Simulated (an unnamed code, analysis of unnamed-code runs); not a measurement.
**V_O in Na2WO4 (Fd-3m), charge +1**

Aim: the structure, spin and electronic states of V_O in Na2WO4 (Fd-3m) with charge +1. The model is a cell of 56 host atoms with 1 O taken out.

Program: the unnamed code. Level of theory: plane-wave PAW DFT, PBEsol; relaxation and single points of a defect supercell at fixed charge in a uniform background. Results are calculated unless marked as measured.

## (1) The structure

The cell holds 55 atoms: 16 Na, 8 W and 31 O. Cell: a = 9.109 Å, b = 9.109 Å, c = 9.109 Å, α = 90.0°, β = 90.0°, γ = 90.0°. It derives from Na2WO4 (space group Fd-3m). Nearest the centre at fractional (0.387, 0.387, 0.387): W24 at 1.79 Å, Na1 at 2.39 Å, Na9 at 2.39 Å, Na5 at 2.39 Å, O42 at 2.92 Å, O52 at 2.92 Å, O47 at 2.92 Å, O25 at 3.23 Å. The cell carries charge +1.

The host's dielectric constants go in as inputs: 2.87 for the electrons alone, 6.09 with the ions, from a response run on this crystal (DFPT, PBEsol) at that run's own cell.

The cell's shortest repeat is 9.1 Å.

The run is spin-polarised, with the moment locked to 1 μB.

## (2) Geometry, PBEsol

Each atom starts 0.05 Å or so off its site in a random direction: a symmetric start keeps its symmetry, and would miss off-centre moves and Jahn–Teller distortions. Forces are taken at the zone centre alone. The cell holds 1 electron fewer than the neutral one, with a uniform background that keeps it neutral on the whole. The electron count is odd, so at least one spin is unpaired; this run locks the moment at 1 μB.

Input file qp1_M1.relax_smeared/input.yaml:

```yaml
crystal:
  lattice:
    - [9.1091061, 0.0, 0.0]
    - [0.0, 9.1091061, 0.0]
    - [0.0, 0.0, 9.1091061]
  atoms:
    - { symbol: Na, position: [0.125, 0.375, 0.375] }
    - { symbol: Na, position: [0.125, 0.875, 0.875] }
    - { symbol: Na, position: [0.625, 0.375, 0.875] }
    - { symbol: Na, position: [0.625, 0.875, 0.375] }
    - { symbol: Na, position: [0.375, 0.125, 0.375] }
    - { symbol: Na, position: [0.375, 0.625, 0.875] }
    - { symbol: Na, position: [0.875, 0.125, 0.875] }
    - { symbol: Na, position: [0.875, 0.625, 0.375] }
    - { symbol: Na, position: [0.375, 0.375, 0.125] }
    - { symbol: Na, position: [0.375, 0.875, 0.625] }
    - { symbol: Na, position: [0.875, 0.375, 0.625] }
    - { symbol: Na, position: [0.875, 0.875, 0.125] }
    - { symbol: Na, position: [0.125, 0.125, 0.125] }
    - { symbol: Na, position: [0.125, 0.625, 0.625] }
    - { symbol: Na, position: [0.625, 0.125, 0.625] }
    - { symbol: Na, position: [0.625, 0.625, 0.125] }
    - { symbol: W, position: [0.25, 0.25, 0.75] }
    - { symbol: W, position: [0.25, 0.75, 0.25] }
    - { symbol: W, position: [0.75, 0.25, 0.25] }
    - { symbol: W, position: [0.75, 0.75, 0.75] }
    - { symbol: W, position: [0.0, 0.0, 0.5] }
    - { symbol: W, position: [0.0, 0.5, 0.0] }
    - { symbol: W, position: [0.5, 0.0, 0.0] }
    - { symbol: W, position: [0.5, 0.5, 0.5] }
    - { symbol: O, position: [0.36328797, 0.13671203, 0.63671203] }
    - { symbol: O, position: [0.36328797, 0.63671203, 0.13671203] }
    - { symbol: O, position: [0.86328797, 0.13671203, 0.13671203] }
    - { symbol: O, position: [0.86328797, 0.63671203, 0.63671203] }
    - { symbol: O, position: [0.13671203, 0.36328797, 0.63671203] }
    - { symbol: O, position: [0.13671203, 0.86328797, 0.13671203] }
    - { symbol: O, position: [0.63671203, 0.36328797, 0.13671203] }
    - { symbol: O, position: [0.63671203, 0.86328797, 0.63671203] }
    - { symbol: O, position: [0.13671203, 0.13671203, 0.86328797] }
    - { symbol: O, position: [0.13671203, 0.63671203, 0.36328797] }
    - { symbol: O, position: [0.63671203, 0.13671203, 0.36328797] }
    - { symbol: O, position: [0.63671203, 0.63671203, 0.86328797] }
    - { symbol: O, position: [0.36328797, 0.36328797, 0.86328797] }
    - { symbol: O, position: [0.36328797, 0.86328797, 0.36328797] }
    - { symbol: O, position: [0.86328797, 0.36328797, 0.36328797] }
    - { symbol: O, position: [0.86328797, 0.86328797, 0.86328797] }
    - { symbol: O, position: [0.38671203, 0.11328797, 0.11328797] }
    - { symbol: O, position: [0.38671203, 0.61328797, 0.61328797] }
    - { symbol: O, position: [0.88671203, 0.11328797, 0.61328797] }
    - { symbol: O, position: [0.88671203, 0.61328797, 0.11328797] }
    - { symbol: O, position: [0.11328797, 0.38671203, 0.11328797] }
    - { symbol: O, position: [0.11328797, 0.88671203, 0.61328797] }
    - { symbol: O, position: [0.61328797, 0.38671203, 0.61328797] }
    - { symbol: O, position: [0.61328797, 0.88671203, 0.11328797] }
    - { symbol: O, position: [0.11328797, 0.11328797, 0.38671203] }
    - { symbol: O, position: [0.11328797, 0.61328797, 0.88671203] }
    - { symbol: O, position: [0.61328797, 0.11328797, 0.88671203] }
    - { symbol: O, position: [0.61328797, 0.61328797, 0.38671203] }
    - { symbol: O, position: [0.38671203, 0.38671203, 0.38671203] }
    - { symbol: O, position: [0.38671203, 0.88671203, 0.88671203] }
    - { symbol: O, position: [0.88671203, 0.38671203, 0.88671203] }
    - { symbol: O, position: [0.88671203, 0.88671203, 0.38671203] }
  supercell: [1, 1, 1]
  defects: [{ vacancy: 52 }]
total_charge: 1
basis:
  ecutwfc: 420
  xc_grid: 2
hamiltonian:
  xc: pbesol
kpoints:
  mp_grid: { grid: [1, 1, 1] }
magnetization:
  spin_polarized: true
  initial_magnetization: 1
  spin_locking: { lock_magnetization: hard }
scf:
  occupations: { method: fermi_dirac, width: 0.01 }
  max_iter: 80
output:
  forces: true
  charged_corrections: { epsilon: 2.87, static_epsilon: 6.09 }
relax:
  f_tol: 0.01
  max_steps: 80
  random_displacement: { amplitude: 0.05, seed: 7 }
checkpoint:
  write: "../qp1_M1.relax_smeared.run"
  compress: false
  write_wavefunctions: true
  write_every: 100000
```

Command:

```sh
$ dft run input.yaml --threads 4 --pin off --max-ram 7536MiB --backend cpu --events-out ev --progress --plain --runs-dir out
```

Numbers of over 12 decimals in the logs are rounded to 6 here.

Output:

```text
[... repeated set-up lines and file paths are left out, and long positions are rounded to six places ...]
Engine: dft, aarch64-unknown-linux-gnu
Pseudopotentials: kind: paw
Pseudopotential: Na, paw, valence charge 9, recommended cutoff 420 eV (normal), Na.paw
Pseudopotential: W, paw, valence charge 14, recommended cutoff 420 eV (normal), W.paw
Pseudopotential: O, paw, valence charge 6, recommended cutoff 420 eV (normal), O.paw
Functional definition: PBEsol
  exchange = pbesol_x
  correlation = pbesol_c
Crystal: 55 atoms, lattice volume = 755.835 Å³
Basis set: ecut = 420 eV, 14771 PW (Γ), exchange–correlation on 128×128×128 points (8 copies of the dense FFT grid, shifted against one another)
Bands: 276, of which v1, the nominal top of the filled ones, is band 221 counted from 1 (220 counted from 0)
Symmetry: 1 space group operations
k-points: 1
Non-local potential: Na, projectors of the file, l = 0: 3, l = 1: 2, l = 2: 1
Non-local potential: W, projectors of the file, l = 0: 3, l = 1: 2, l = 2: 2, l = 3: 1
Non-local potential: O, projectors of the file, l = 0: 2, l = 1: 2, l = 2: 1
PAW form: soft (Blöchl's): semilocal exchange-correlation on the pseudo side does not see the compensation charge
PAW frozen core: Na, regenerated for the run's functional, and the local potential with it (the file was generated under x = pbe(κ = 0.804, μ = 0.219515), c = pbe(β = 0.066725))
PAW frozen core: W, regenerated for the run's functional, and the local potential with it (the file was generated under x = pbe(κ = 0.804, μ = 0.219515), c = pbe(β = 0.066725))
PAW frozen core: O, regenerated for the run's functional, and the local potential with it (the file was generated under x = pbe(κ = 0.804, μ = 0.219515), c = pbe(β = 0.066725))
PAW one-centre angular grid: Na, 110 points (default); XC on 64 Gauss nodes
PAW one-centre angular grid: W, 590 points (default); XC on 64 Gauss nodes
PAW one-centre angular grid: O, 110 points (default); XC on 64 Gauss nodes
Initial density: superposition of atomic densities (chi_scale 0.1, normalization cell, long waves kept (reshape's long-wave potential 0.29 eV rms))
Starting moments: Σ|m| = 1 μB on 55 of 55 sites
Initial wavefunctions: pseudopotential atomic-orbital guess
Functional: x = pbesol(κ = 0.804, μ = 0.123457), c = pbesol(β = 0.046)
SCF iter   1: F=—  HF=-123062.420809 eV  |F-HF|=—  |Δ(HF+E_count)|=         —  Δρ=4.59e-2 (↑4.57e-2 ↓4.59e-2)  dr2=9.83e1  dr2_m=4.14e-2  M=1.000 μB ∫|m|=1.015 μB  β_m=0.30  ethr=3.10e-3  ⟨swp⟩=6.0  Hψ=1918  notcnv=0
preconditioner: auto → Resta (q_TF=auto, 2.494 Å⁻¹)  ε∞=4.4  [insulator: Δε(μ)=0.191 eV  Ē_g=11.642 eV  σ=0.010 eV  W_gap=1.00  n_scr=202 (ndim 8)  ℏωp=21.3 eV  f_vac=0.000  D(μ)=0.02/eV (n_scr^D=0)  ε∞_Penn≈4.4]
spin=Collinear: Resta preconditioning applied to the charge; magnetization (m = ρ↑ − ρ↓) channel mixes plain (no charge-response kernel on spin).
SCF iter   2: F=—  HF=-123073.735479 eV  |F-HF|=—  |Δ(HF+E_count)|=    1.13e1  Δρ=3.06e-2 (↑3.02e-2 ↓3.06e-2)  dr2=4.70e1  dr2_m=4.04e-2  M=1.000 μB ∫|m|=1.027 μB  β_m=0.59  ethr=3.10e-3  ⟨swp⟩=3.0  Hψ=992  notcnv=0  defer=102
SCF iter   3: F=—  HF=-123095.125457 eV  |F-HF|=—  |Δ(HF+E_count)|=    2.14e1  Δρ=8.32e-3 (↑8.32e-3 ↓8.13e-3)  dr2=3.66e0  dr2_m=1.54e-2  M=1.000 μB ∫|m|=1.039 μB  β_m=0.73  ethr=3.10e-3  ⟨swp⟩=4.0  Hψ=997  notcnv=0  defer=102
SCF iter   4: F=—  HF=-123094.105394 eV  |F-HF|=—  |Δ(HF+E_count)|=    1.02e0  Δρ=2.88e-3 (↑2.88e-3 ↓2.67e-3)  dr2=3.30e-1  dr2_m=1.62e-3  M=1.000 μB ∫|m|=1.044 μB  β_m=0.79  ethr=8.30e-4  ⟨swp⟩=3.5  Hψ=810  notcnv=0  defer=102
SCF iter   5: F=—  HF=-123094.318375 eV  |F-HF|=—  |Δ(HF+E_count)|=   2.13e-1  Δρ=1.37e-3 (↑1.37e-3 ↓1.30e-3)  dr2=6.13e-2  dr2_m=4.82e-4  M=1.000 μB ∫|m|=1.052 μB  β_m=0.89  ethr=7.49e-5  ⟨swp⟩=3.0  Hψ=961  notcnv=0  defer=102
SCF iter   6: F=—  HF=-123094.316080 eV  |F-HF|=—  |Δ(HF+E_count)|=         —  Δρ=6.97e-4 (↑5.70e-4 ↓6.97e-4)  dr2=1.09e-2  dr2_m=1.66e-4  M=1.000 μB ∫|m|=1.073 μB  β_m=0.89  ethr=1.39e-5  ⟨swp⟩=3.0  Hψ=890  notcnv=0  defer=102
SCF iter   7: F=—  HF=-123094.325509 eV  |F-HF|=—  |Δ(HF+E_count)|=   9.43e-3  Δρ=2.45e-4 (↑2.45e-4 ↓2.14e-4)  dr2=1.16e-3  dr2_m=2.51e-5  M=1.000 μB ∫|m|=1.076 μB  β_m=0.83  ethr=2.47e-6  ⟨swp⟩=3.5  Hψ=888  notcnv=0  defer=102
SCF iter   8: F=—  HF=-123094.325769 eV  |F-HF|=—  |Δ(HF+E_count)|=   2.61e-4  Δρ=6.51e-5 (↑6.07e-5 ↓6.51e-5)  dr2=1.42e-4  dr2_m=5.57e-6  M=1.000 μB ∫|m|=1.077 μB  β_m=0.91  ethr=2.62e-7  ⟨swp⟩=2.0  Hψ=809  notcnv=0  defer=102
SCF iter   9: F=—  HF=-123094.325829 eV  |F-HF|=—  |Δ(HF+E_count)|=   5.98e-5  Δρ=2.69e-5 (↑2.50e-5 ↓2.69e-5)  dr2=2.46e-5  dr2_m=1.94e-7  M=1.000 μB ∫|m|=1.077 μB  β_m=0.89  ethr=3.23e-8  ⟨swp⟩=2.0  Hψ=928  notcnv=0  defer=102
SCF iter  10: F=—  HF=-123094.325833 eV  |F-HF|=—  |Δ(HF+E_count)|=   3.54e-6  Δρ=9.18e-6 (↑9.11e-6 ↓9.18e-6)  dr2=4.29e-6  dr2_m=7.49e-9  M=1.000 μB ∫|m|=1.077 μB  β_m=0.95  ethr=5.58e-9  ⟨swp⟩=2.0  Hψ=897  notcnv=0  defer=102
SCF iter  11: F=—  HF=-123094.325834 eV  |F-HF|=—  |Δ(HF+E_count)|=   6.84e-7  Δρ=4.43e-6 (↑4.43e-6 ↓4.10e-6)  dr2=7.78e-7  dr2_m=1.19e-9  M=1.000 μB ∫|m|=1.077 μB  β_m=0.95  ethr=9.72e-10  ⟨swp⟩=2.0  Hψ=897  notcnv=0  defer=102
SCF iter  12: F=-123094.325834 eV  HF=-123094.325834 eV  |F-HF|=8.76e-9  |Δ(HF+E_count)|=   2.00e-7  Δρ=1.18e-6 (↑1.15e-6 ↓1.18e-6)  dr2=5.29e-8  dr2_m=3.57e-10  M=1.000 μB ∫|m|=1.077 μB  ethr=1.76e-10  ⟨swp⟩=1.0  Hψ=1499  notcnv=0
SCF 1 converged in 12 iterations: F = -123094.325834 eV  dr2 = 5.29e-8
  greatest PAW one-centre occupation: 1.000 electrons in one spin orbital (limit 2), on the W atom at site 23 (counted from 0), in its partial waves of l = 0
relax step   1: F+E_penalty+E_count = -123094.32583374 eV  Δ(F+E_penalty+E_count) = +0.000e0 eV  max|allowed force component| = 4.320e0 eV/Å  Δτ_max = 0.0000 Å  (12 SCF iters, dr2 threshold 2.50e-6 eV, accepted)
[... the SCF cycles and remarks between the steps are left out from here to the last step ...]
relax step   2: F+E_penalty+E_count = -123095.98222457 eV  Δ(F+E_penalty+E_count) = -1.656e0 eV  max|allowed force component| = 5.282e-1 eV/Å  Δτ_max = 0.1947 Å  (8 SCF iters, dr2 threshold 1.00e-4 eV, accepted)
relax step   3: F+E_penalty+E_count = -123096.14120062 eV  Δ(F+E_penalty+E_count) = -1.590e-1 eV  max|allowed force component| = 2.101e-1 eV/Å  Δτ_max = 0.0953 Å  (7 SCF iters, dr2 threshold 1.74e-5 eV, accepted)
relax step   4: F+E_penalty+E_count = -123096.17929598 eV  Δ(F+E_penalty+E_count) = -3.810e-2 eV  max|allowed force component| = 7.653e-2 eV/Å  Δτ_max = 0.0476 Å  (7 SCF iters, dr2 threshold 2.76e-6 eV, accepted)
relax step   5: F+E_penalty+E_count = -123096.18440314 eV  Δ(F+E_penalty+E_count) = -5.107e-3 eV  max|allowed force component| = 5.617e-3 eV/Å  Δτ_max = 0.0242 Å  (7 SCF iters, dr2 threshold 7.77e-7 eV, accepted)
iter 1 solved again at ethr=7.72e-12 eV; its pass at ethr=3.10e-3 eV (dr2=3.40e-8 eV) is discarded
SCF iter   1: F=—  HF=-123096.184403 eV  |F-HF|=—  |Δ(HF+E_count)|=         —  Δρ=1.06e-6 (↑1.05e-6 ↓1.06e-6)  dr2=3.37e-8  dr2_m=5.16e-11  M=1.000 μB ∫|m|=1.121 μB  β_m=0.65  ethr=7.72e-12  ⟨swp⟩=1.0  Hψ=1502  notcnv=0  defer=98
SCF iter   2: F=-123096.184403 eV  HF=-123096.184403 eV  |F-HF|=1.31e-10  |Δ(HF+E_count)|=   1.01e-8  Δρ=5.55e-7 (↑5.55e-7 ↓5.12e-7)  dr2=1.20e-8  dr2_m=1.36e-11  M=1.000 μB ∫|m|=1.121 μB  ethr=7.64e-12  ⟨swp⟩=1.0  Hψ=1361  notcnv=0
SCF 6 converged in 2 iterations: F = -123096.184403 eV  dr2 = 1.20e-8
relax step   6: F+E_penalty+E_count = -123096.18440316 eV  Δ(F+E_penalty+E_count) = -2.593e-8 eV  max|allowed force component| = 5.620e-3 eV/Å  Δτ_max = 0.0000 Å  (2 SCF iters, accepted)
NSCF: frozen V_eff on 1 k-points
the band table was solved once a step of the walk had ended and its energy, with any forces and stress, was formed, with the checks that follow a solve (2055 applications of the Hamiltonian). They found nothing against the state; [...]
SCF converged after 2 iterations
Magnetization: 1.0000 μB (221.0000 up, 220.0000 down)
Absolute magnetization: 1.1224 μB (∫|ρ↑−ρ↓|, with the PAW one-centre terms)
Spin contamination: 0.0044 ħ² per cell (⟨S²⟩ above its minimum at these occupations)
Per-site moments (μB) at R_I (Å): [(0.000491938, 0.942024), (-1.3264351061147028e-5, 0.978125), (8.643900666998377e-5, 0.973158), [... 52 left out ...]
Free energy (F): -123096.184403 eV
Harris-Foulkes:  -123096.184403 eV  (|F-HF|=1.31e-10)
Internal energy: -123096.184403 eV  (E = F + TS)
E sigma→0 (E₀):  -123096.184403 eV
Fermi energy:    6.019576 (↑ 6.687065, ↓ 5.522583) eV
--- Per-component energies (eV) ---
  E_band       = -5829.223166
  E_kinetic    = 10907.515965
  E_local      = -40471.117505  (includes V_loc(G=0)·N_el)
  E_nonlocal   = 3372.510142
  E_hartree    = 14330.084835
  E_xc         = -4968.619628
  E_vxc        = -5564.756288  (∫ρ·V_xc dr)
  E_paw        = -76258.008092  (= ΣΔE_a)
  E_vpaw       = -2733.620680  (= ΣTr[D̂ρ^β])
  E_aug_tail   = 0.076277  (compensation charges beyond the density's cutoff)
  E_ewald      = -30012.369760
  E_core_change = 3.743363  (= ΣΔE_core)
  E_smearing   = -0.000000  (= −TS)
  E_closure    = -0.000000  (closes the sum)
  E_deformation_potential = 14.106564  (in the stress; not in F)
  Σ components = -123096.184403   (vs F -123096.184403, Δ=0.00e0)
--- Forces (eV/Å), atoms counted from 1 ---
  atom   1  Na    -0.00090386     0.00065254    -0.00007803
  atom   2  Na    -0.00047138    -0.00199421    -0.00081368
  [... 2 atoms left out ...]
  atom   5  Na     0.00062171    -0.00062670     0.00097422
  [... 3 atoms left out ...]
  atom   9  Na    -0.00014249     0.00023984    -0.00037702
  [... 14 atoms left out ...]
  atom  24  W      0.00209565     0.00286754     0.00031197
  atom  25  O     -0.00183652     0.00068580    -0.00095084
  atom  26  O     -0.00190829    -0.00191127     0.00019683
  [... 7 atoms left out ...]
  atom  34  O      0.00039257    -0.00033512    -0.00190986
  [... 7 atoms left out ...]
  atom  42  O      0.00206180     0.00283123     0.00339325
  [... 4 atoms left out ...]
  atom  47  O      0.00293858     0.00275974     0.00372331
  [... 4 atoms left out ...]
  atom  52  O      0.00335636     0.00351409     0.00208701
  [... 3 atoms left out ...]
  max |Σ_I F_I| component: 9.83e-5 eV/Å
--- Charged-cell corrections in eV (Makov–Payne, q = +1.000 e, ε = 6.090) ---
  F (periodic)     = -123096.184403  (uncorrected; the corrections below are reported, never added to it)
  E_corr1          = +0.368242  (monopole, q²α_M/2εL)
  F Makov-Payne    = -123095.816161  (F + E_corr1; no measured alignment; for a localised charge, not one spread in a band: unchecked)
  no potential alignment in this run, which stands beside a crystal: run the host's input off dft write-host-input, and read the two finished runs by dft place-levels (neither reads a slab, a wire or a sheet, whose cell leaves a vacuum)
--- Band table (eV) ---
  k-point 0 ↑: bands = ["-69.1630", "-68.5380", "-68.5378", "-68.5377", [... 268 left out ...] "14.1916", "14.3019", "14.3618", "14.3620"]
  k-point 0 ↓: bands = ["-68.9381", "-68.5381", "-68.5380", "-68.5379", [... 268 left out ...] "14.2100", "14.3244", "14.3753", "14.3755"]
--- Relaxed structure (6 steps of the walk, 6 accepted, 0 SCFs on fresh bases) ---
  F+E_penalty+E_count = -123096.18440316 eV   max|allowed force component| = 5.620e-3 eV/Å
  atoms:
    - { symbol: Na, position: [0.102276, 0.368362, 0.368841] }
    - { symbol: Na, position: [0.125259, 0.873939, 0.874325] }
    [... 2 atoms left out ...]
    - { symbol: Na, position: [0.369446, 0.101167, 0.368730] }
    [... 3 atoms left out ...]
    - { symbol: Na, position: [0.369553, 0.368377, 0.101562] }
    [... 14 atoms left out ...]
    - { symbol: W, position: [0.515666, 0.514481, 0.515031] }
    - { symbol: O, position: [0.367331, 0.141106, 0.624509] }
    - { symbol: O, position: [0.367411, 0.624145, 0.141615] }
    [... 7 atoms left out ...]
    - { symbol: O, position: [0.142313, 0.624095, 0.366733] }
    [... 7 atoms left out ...]
    - { symbol: O, position: [0.390951, 0.618340, 0.618859] }
    [... 4 atoms left out ...]
    - { symbol: O, position: [0.619526, 0.389726, 0.618816] }
    [... 4 atoms left out ...]
    - { symbol: O, position: [0.619464, 0.618285, 0.390248] }
    [... 3 atoms left out ...]
```

Wall time 1.7 min (4 threads of Arm Neoverse N1, shared host); peak memory 1.5 GiB; 6.6 min of CPU time.

Step by step:

```tsv
step	energy less that of the first step (eV)	largest force component (eV/Å)
1	0.0000	4.3200
2	-1.6564	0.5282
3	-1.8154	0.2101
4	-1.8535	0.0765
5	-1.8586	0.0056
6	-1.8586	0.0056
```

The atoms that moved most (Å, from the sites as typed, ahead of the random displacement, the mean shift of all atoms taken out):

```tsv
atom	dx	dy	dz	length
W24	0.138	0.138	0.139	0.240
Na5	-0.055	-0.211	-0.055	0.225
Na9	-0.054	-0.054	-0.212	0.225
Na1	-0.211	-0.055	-0.054	0.225
O34	0.047	-0.109	0.033	0.123
O25	0.032	0.046	-0.109	0.123
O35	-0.109	0.046	0.032	0.123
O26	0.033	-0.109	0.047	0.123
```

The largest force component ends at 0.0056 eV/Å, within the tolerance of 0.01 eV/Å. The energy fell by 1.86 eV, counted from the randomly displaced start.

Neighbours of the ideal centre at the end:

```tsv
atom	distance (Å)
W24	2.025
Na1	2.601
Na9	2.608
Na5	2.611
O42	2.987
O52	2.991
O47	2.995
O34	3.109
O29	3.113
O26	3.113
O25	3.119
O31	3.122
O35	3.124
```

(Continued in part 2 of 2.)

[Logs are printed without paths, hosts, clocks, repeated set-up lines and the standing remarks that a program may print on its own settings, such as how far it seeks lower states.]

[Hosts, paths, dates, database ids (printed as entryN), source tags and the programs' standing remarks are cut or masked in the printed files.]

[A defect's name tells the site on which it was built; relaxed atoms can leave that site.]

[For some hosts the program warned that the k-mesh of the response run may be too coarse for force constants and the static dielectric constant; such warnings are not shown here.]
